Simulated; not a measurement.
# Te_O (0) in a 72-atom cell of BiPO4 (P2_1/m), part 2 of 2

How does the lattice of BiPO4 (P2_1/m) respond to Te_O at charge 0, and which states lie at the filling edge? The model is a cell of 72 host atoms with 1 O taken out and 1 Te put in.

Plane-wave PAW DFT, PBEsol; relaxation and single points of a defect supercell.

So far: The structure; Relaxation, PBEsol.

**3. Single point**

Level of this step: plane-wave PAW DFT, PBEsol; single point of a neutral defect supercell on the structure relaxed with PBEsol.

Defect states can disperse in a cell of this size, so the energy is taken again at a 2×2×2 shifted mesh, on the relaxed structure. This run also reports how far each state near the gap is spread.

The sampling is now a 2×2×2 shifted mesh.

q0.point/input.yaml

```yaml
crystal:
  checkpoint: "../q0.relax.run"
  host: checkpoint
basis:
  ecutwfc: 420
  xc_grid: 2
hamiltonian:
  xc: pbesol
kpoints:
  mp_grid: { grid: [2, 2, 2], shift: [0.5, 0.5, 0.5] }
scf:
  occupations: { method: fermi_dirac, width: 0.01 }
  max_iter: 60
output:
  forces: true
  eigenvalues: true
  charged_corrections:
    epsilon: [4.41, 4.08, 4.45]
    static_epsilon: [[43.13, 0.0, -29.93], [0.0, 29.24, 0.0], [-29.93, 0.0, 48.65]]
    defect_position: [0.637772, 0.612228, 0.658806]
  eigenstates: { localisation: true }
  populations: true
  band_densities: [{ bands: [v1, v1] }, { bands: [c1, c1] }]
  write_density: true
  write_potential: true
  volumetric_format: npy
  elf: true
checkpoint:
  read: "../q0.relax.run"
  write: "../q0.point.run"
  compress: false
  write_wavefunctions: false
  write_every: 100000
```

The run is started by

```sh
$ dft run input.yaml --threads 4 --pin off --max-ram 7536MiB --backend cpu --events-out ev --progress --plain --runs-dir out
```

Numbers of over 12 decimals in the logs are rounded to 6 here.

Output:

```text
[...]
crystal.checkpoint: the structure is that of <dir>, a `relax` run, at its step 17: its result, under pbesol at a charge of 0 e; 72 atoms read, 0 with a starting moment; crystal.structure_sha256 for this input is
[...]
Crystal: 72 atoms, lattice volume = 960.266 Å³
Basis set: ecut = 420 eV, 18785 PW (Γ), exchange–correlation on 160×120×128 points (8 copies of the dense FFT grid, shifted against one another)
Bands: 341, of which v1, the nominal top of the filled ones, is band 269 counted from 1 (268 counted from 0)
Symmetry: 1 space group operations
[...]
k-points: 4 of 8 (time reversal used)
[...]
SCF iter   6: F=-189063.711005 eV  HF=-189063.711005 eV  |F-HF|=4.07e-9  |Δ(HF+E_count)|=   2.54e-8  Δρ=1.22e-6  dr2=1.54e-8  ethr=1.86e-11  ⟨swp⟩=11.0  Hψ=8813  notcnv=0
SCF 1 converged in 6 iterations: F = -189063.711005 eV  dr2 = 1.54e-8
[...]
SCF converged after 6 iterations
Free energy (F): -189063.711005 eV
[...]
Internal energy: -189063.711005 eV  (E = F + TS)
E sigma→0 (E₀):  -189063.711005 eV
Fermi energy:    9.516952 eV
[...]
--- Forces (eV/Å), atoms counted from 1 ---
  atom   1  Bi    -0.00674749    -0.00360414    -0.00064352
  atom   2  Bi    -0.00306749    -0.01034638    -0.00113323
  [... 3 atoms left out ...]
  atom   6  Bi     0.00994683    -0.00040065     0.00075496
  [... 35 atoms left out ...]
  atom  42  Bi    -0.00286621     0.00707020    -0.00358817
  [... 4 atoms left out ...]
  atom  47  P      0.00799869     0.00368940     0.00763829
  atom  48  P      0.00452011    -0.01142186     0.02381531
  [... 4 atoms left out ...]
  atom  53  O     -0.00887524    -0.00288550    -0.01109688
  [... 2 atoms left out ...]
  atom  56  O     -0.01469620    -0.00978984    -0.00802343
  atom  57  O     -0.00187178    -0.00264860    -0.00272381
  [... 1 atom left out ...]
  atom  59  O      0.00621125     0.00328315     0.00157888
  atom  60  O     -0.00199080     0.01494100    -0.00515632
  [... 10 atoms left out ...]
  atom  71  Te    -0.01033639    -0.00270676     0.00898089
  [... 1 atom left out ...]
  max |Σ_I F_I| component: 2.37e-5 eV/Å
--- Band table (eV) ---
[...]
[... further k-points left out ...]
--- Löwdin populations: 72 sites ---
  site symbol       q [e]
     0     Bi     13.4193
     1     Bi     13.4228
  [... 3 atoms left out ...]
     5     Bi     13.6306
  [... 35 atoms left out ...]
    41     Bi     13.6026
  [... 4 atoms left out ...]
    46      P      3.2690
    47      P      2.9093
  [... 4 atoms left out ...]
    52      O      6.7708
  [... 2 atoms left out ...]
    55      O      6.7804
    56      O      6.8057
  [... 1 atom left out ...]
    58      O      6.7804
    59      O      6.8257
  [... 10 atoms left out ...]
    70     Te     15.9181
  [... 1 atom left out ...]
  spilling = 0.011265 (of n_electrons = 538.000000)
--- Band densities, each state counted as filled ---
  window                                       electrons  max residual (eV)  cut levels
  bands: [v1, v1]                               2.000000             2.3e-9           0
  bands: [c1, c1]                               2.000000             3.5e-4           0
```

The job ended after 2.3 min (4 threads of Arm Neoverse V2, shared host; peak memory 5.2 GiB; 8.3 min of CPU time).

The column dr2 measures how far the density is from self-consistency, as an energy; F and HF (Harris–Foulkes) agree once it is small.

Under PBEsol at a 2×2×2 shifted mesh the largest force component on this structure is 0.02 eV/Å.

States next to the filling edge at the first k-point, on the run's own zero (eigenstates.tsv). The participation number counts the atoms that a state is spread over, of 72; bands count from 0.

```csv
spin,band,energy (eV),occupation,participation,largest share on,share
both,263,6.697,2.00,39.7,O15,0.06
both,264,6.750,2.00,35.3,O70,0.08
both,265,6.880,2.00,52.6,O60,0.04
both,266,7.252,2.00,11.1,Te71,0.18
both,267,7.747,2.00,6.1,Te71,0.37
both,268,8.047,2.00,3.8,Te71,0.50
both,269,11.123,0.00,19.6,Bi42,0.15
both,270,11.257,0.00,36.0,Bi6,0.08
both,271,11.306,0.00,33.0,Bi38,0.11
both,272,11.419,0.00,30.8,Bi37,0.08
both,273,11.514,0.00,32.7,Bi6,0.08
```

Under PBEsol at the first k-point of a 2×2×2 shifted mesh, the highest filled state is spread over 4 of 72 atoms, and the lowest empty one, 3.08 eV above it, is spread over 20 of 72 atoms.

Löwdin populations of the atoms near the centre, and their excess over far atoms of the same element, which can also hold differences between inequivalent host sites (the log counts sites from 0):

```csv
atom,distance from the centre (Å),electrons,excess
Te71,0.79,15.918,-
P47,2.02,3.269,0.378
O56,2.75,6.780,-0.016
Bi42,2.78,13.603,0.177
O53,2.79,6.771,-0.025
Bi6,2.85,13.631,0.205
O57,3.03,6.806,0.010
O59,3.06,6.780,-0.016
```

Smooth density of the highest filled band in the ab plane at fractional z = 0.659, through the centre, with atoms of P and O and Te within 0.45 Å of it.

Values in Å⁻³, 12 rows by 16 columns, each cell a mean:
```
0.00 0.00 0.00 0.00 0.01 0.01 0.00 0.03 0.02 0.00 0.01 0.00 0.04 0.13 0.02 0.00
0.00 0.00 0.00 0.00 0.00 0.00 0.00 0.01 0.02 0.01 0.05 0.05 0.01 0.04 0.00 0.00
0.00 0.00 0.00 0.00 0.00 0.00 0.00 0.00 0.00 0.03 0.15 0.19 0.06 0.00 0.00 0.00
0.00 0.00 0.00 0.00 0.00 0.00 0.00 0.00 0.00 0.01 0.04 0.07 0.05 0.01 0.00 0.00
0.00 0.00 0.00 0.00 0.00 0.00 0.00 0.00 0.01 0.06 0.11 0.07 0.01 0.00 0.00 0.00
0.00 0.00 0.00 0.00 0.00 0.00 0.00 0.00 0.01 0.04 0.13 0.11 0.02 0.00 0.00 0.00
0.00 0.00 0.00 0.00 0.00 0.00 0.00 0.00 0.00 0.01 0.02 0.02 0.00 0.00 0.00 0.00
0.00 0.00 0.00 0.00 0.00 0.00 0.00 0.00 0.00 0.00 0.00 0.00 0.01 0.00 0.00 0.00
0.00 0.00 0.00 0.00 0.00 0.00 0.00 0.00 0.00 0.00 0.00 0.00 0.00 0.00 0.00 0.01
0.00 0.00 0.00 0.00 0.00 0.00 0.00 0.00 0.00 0.00 0.00 0.00 0.00 0.00 0.00 0.00
0.00 0.00 0.00 0.00 0.00 0.00 0.00 0.00 0.00 0.00 0.00 0.00 0.00 0.00 0.00 0.00
0.00 0.00 0.00 0.00 0.00 0.00 0.00 0.00 0.00 0.00 0.00 0.00 0.00 0.03 0.01 0.00
```
Columns run along a (11.9 Å), rows up along b (8.6 Å). Atoms in or near the plane, at fractional coordinates: P at (0.19, 0.05), P at (0.50, 0.75), P at (0.86, 0.37), O at (0.49, 0.92), O at (0.15, 0.60), O at (0.49, 0.27), O at (0.83, 0.95), O at (0.29, 0.93), Te at (0.68, 0.67), O at (0.97, 0.26).

Smooth density of the lowest empty band in the ab plane at fractional z = 0.659, through the centre, with atoms of P and O and Te within 0.45 Å of it.

Values in units of 1e-2 Å⁻³, 12 rows by 16 columns, each cell a mean:
```
0.0 0.1 0.1 0.1 0.6 0.1 0.0 0.1 0.1 0.2 0.5 0.3 0.2 1.1 0.1 0.1
0.1 0.1 0.1 0.0 0.1 0.1 0.1 0.2 0.1 0.1 0.3 0.2 0.0 0.2 0.1 0.2
0.3 0.3 0.1 0.0 0.0 0.0 0.2 0.3 1.2 0.7 0.2 0.1 0.1 0.1 0.3 0.2
0.3 0.2 0.1 0.0 0.0 0.0 0.1 0.1 2.0 1.1 0.2 0.4 0.7 0.3 0.2 0.2
0.2 0.1 1.0 0.4 0.1 0.1 0.1 0.1 0.3 0.2 0.2 0.8 1.1 0.2 0.1 0.1
0.1 0.0 0.4 0.2 0.5 0.2 0.0 0.1 0.0 0.1 0.2 0.8 0.7 0.2 0.3 0.1
0.1 0.0 0.1 0.4 0.5 0.2 0.2 0.1 0.1 0.0 0.0 0.1 0.3 0.1 0.1 0.1
0.0 0.0 0.0 0.2 0.2 0.3 0.3 0.1 0.1 0.0 0.0 0.0 0.1 0.1 0.1 0.2
0.1 0.0 0.0 0.0 0.1 0.2 0.1 0.7 1.3 0.1 0.2 0.1 0.2 0.1 0.2 1.4
0.1 0.0 0.1 0.1 0.1 0.1 0.1 0.2 0.4 0.5 0.7 0.2 0.1 0.1 0.0 0.1
0.0 0.0 0.1 0.0 0.1 0.0 0.0 0.0 0.1 0.4 0.3 0.3 0.1 0.0 0.0 0.0
0.0 0.1 0.0 0.1 0.1 0.0 0.0 0.1 0.1 0.1 0.4 0.4 0.1 0.2 0.0 0.0
```
Columns run along a (11.9 Å), rows up along b (8.6 Å). Atoms in or near the plane, at fractional coordinates: P at (0.19, 0.05), P at (0.50, 0.75), P at (0.86, 0.37), O at (0.49, 0.92), O at (0.15, 0.60), O at (0.49, 0.27), O at (0.83, 0.95), O at (0.29, 0.93), Te at (0.68, 0.67), O at (0.97, 0.26).

Electrostatic potential energy in the ab plane at fractional z = 0.659, through the centre, with atoms of P and O and Te within 0.45 Å of it. With pseudopotentials it is smooth inside the atoms' cores, unlike the true potential.

Values in eV, 12 rows by 16 columns, each cell a mean:
```
 11   0   0  -7 -35  -9  13  -7 -10  10  10  11  -1 -35   0  11
  6  11  12  12  -5   4  10  -9 -12  10  11  12  11  -1   5   1
 -2  10  13  14  14  13   6 -32 -35   1  -2  -2   9  11   3 -12
  4   9   3  12  14  13  -4 -22 -26  -4   6  11  -1  11   8   0
 11   2 -35  -5  11  11   3   6   7   4   0   4   0  11  10  11
 13  11  -6   3   0   2  10  13  13  12   6   3   9   5  -4  12
 14  14  12   6 -11  -9   7  12  14  14  13  12   6 -21 -16   9
 12  14  13  10   2   2   9   4   7  13  14  12   0 -39 -36   0
 -5  13  12   8  11  10  11 -24 -24  10  11  11   3  -8 -13 -35
  4  12   5 -11  11  13  13   3  -2   3   0   8  12  12  10  -9
 13   8 -19 -25   6  13  14  13   9  -6 -15   3  12  14  14  14
 12  -3 -32 -40  -4  11  14  13  10   3  -2   6   9  -1  12  14
```
Columns run along a (11.9 Å; values clipped at the 3rd and 97th percentile), rows up along b (8.6 Å). Atoms in or near the plane, at fractional coordinates: P at (0.19, 0.05), P at (0.50, 0.75), P at (0.86, 0.37), O at (0.49, 0.92), O at (0.15, 0.60), O at (0.49, 0.27), O at (0.83, 0.95), O at (0.29, 0.93), Te at (0.68, 0.67), O at (0.97, 0.26).

**4. Outcome**

- charge: 0
- total moment: none, the run has no spin polarisation
- energy gained in the first finished relaxation of this state as set up: 26.20 eV, from the randomly displaced start
- largest displacement from the ideal sites: 0.79 Å
- neighbours of Te71: P 2.33, O 2.67, Bi 2.85, Bi 2.92, O 2.99, O 3.02, O 3.03 Å
- move of Te71 off its site: 0.79 Å
- highest filled state at the first k-point: spread over 4 of 72 atoms
- lowest empty state at the first k-point: 3.08 eV above it, spread over 20 of 72 atoms

What this shows: At charge 0 the cell relaxes by 26.20 eV from its start (a figure that depends in part on that start) in its first finished relaxation; after the last one (PBEsol) atoms stand up to 0.79 Å from the ideal sites; at the first k-point the highest filled state is spread over 4 of 72 atoms and the lowest empty one lies 3.08 eV above it. place-levels (PBEsol) holds charge 0 at 0 μB, and puts (+1/0) at 1.09 eV and (0/−1) at 3.82 eV above the valence top, with a gap of 3.75 eV. The energy fell by 26.196 eV from the randomly displaced start; against the sites as typed, Te71 ends farthest off, by 0.79 Å, once the mean shift is taken out. Te71 ends 0.79 Å from where it was put, so the defect's name tells the start alone. What this leaves open: the images are only 8.6 Å apart; PBEsol makes the gap too small and tends to spread out bound carriers; spin–orbit coupling, which can matter with heavy atoms, is left out.

[Logs are printed without paths, hosts, clocks, repeated set-up lines and the standing remarks that a program may print on its own settings, such as how far it seeks lower states.]

[Hosts, paths, dates, database ids (printed as entryN), source tags and the programs' standing remarks are cut or masked in the printed files.]

[A defect's name tells the site on which it was built; relaxed atoms can leave that site.]

[For some hosts the program warned that the k-mesh of the response run may be too coarse for force constants and the static dielectric constant; such warnings are not shown here.]
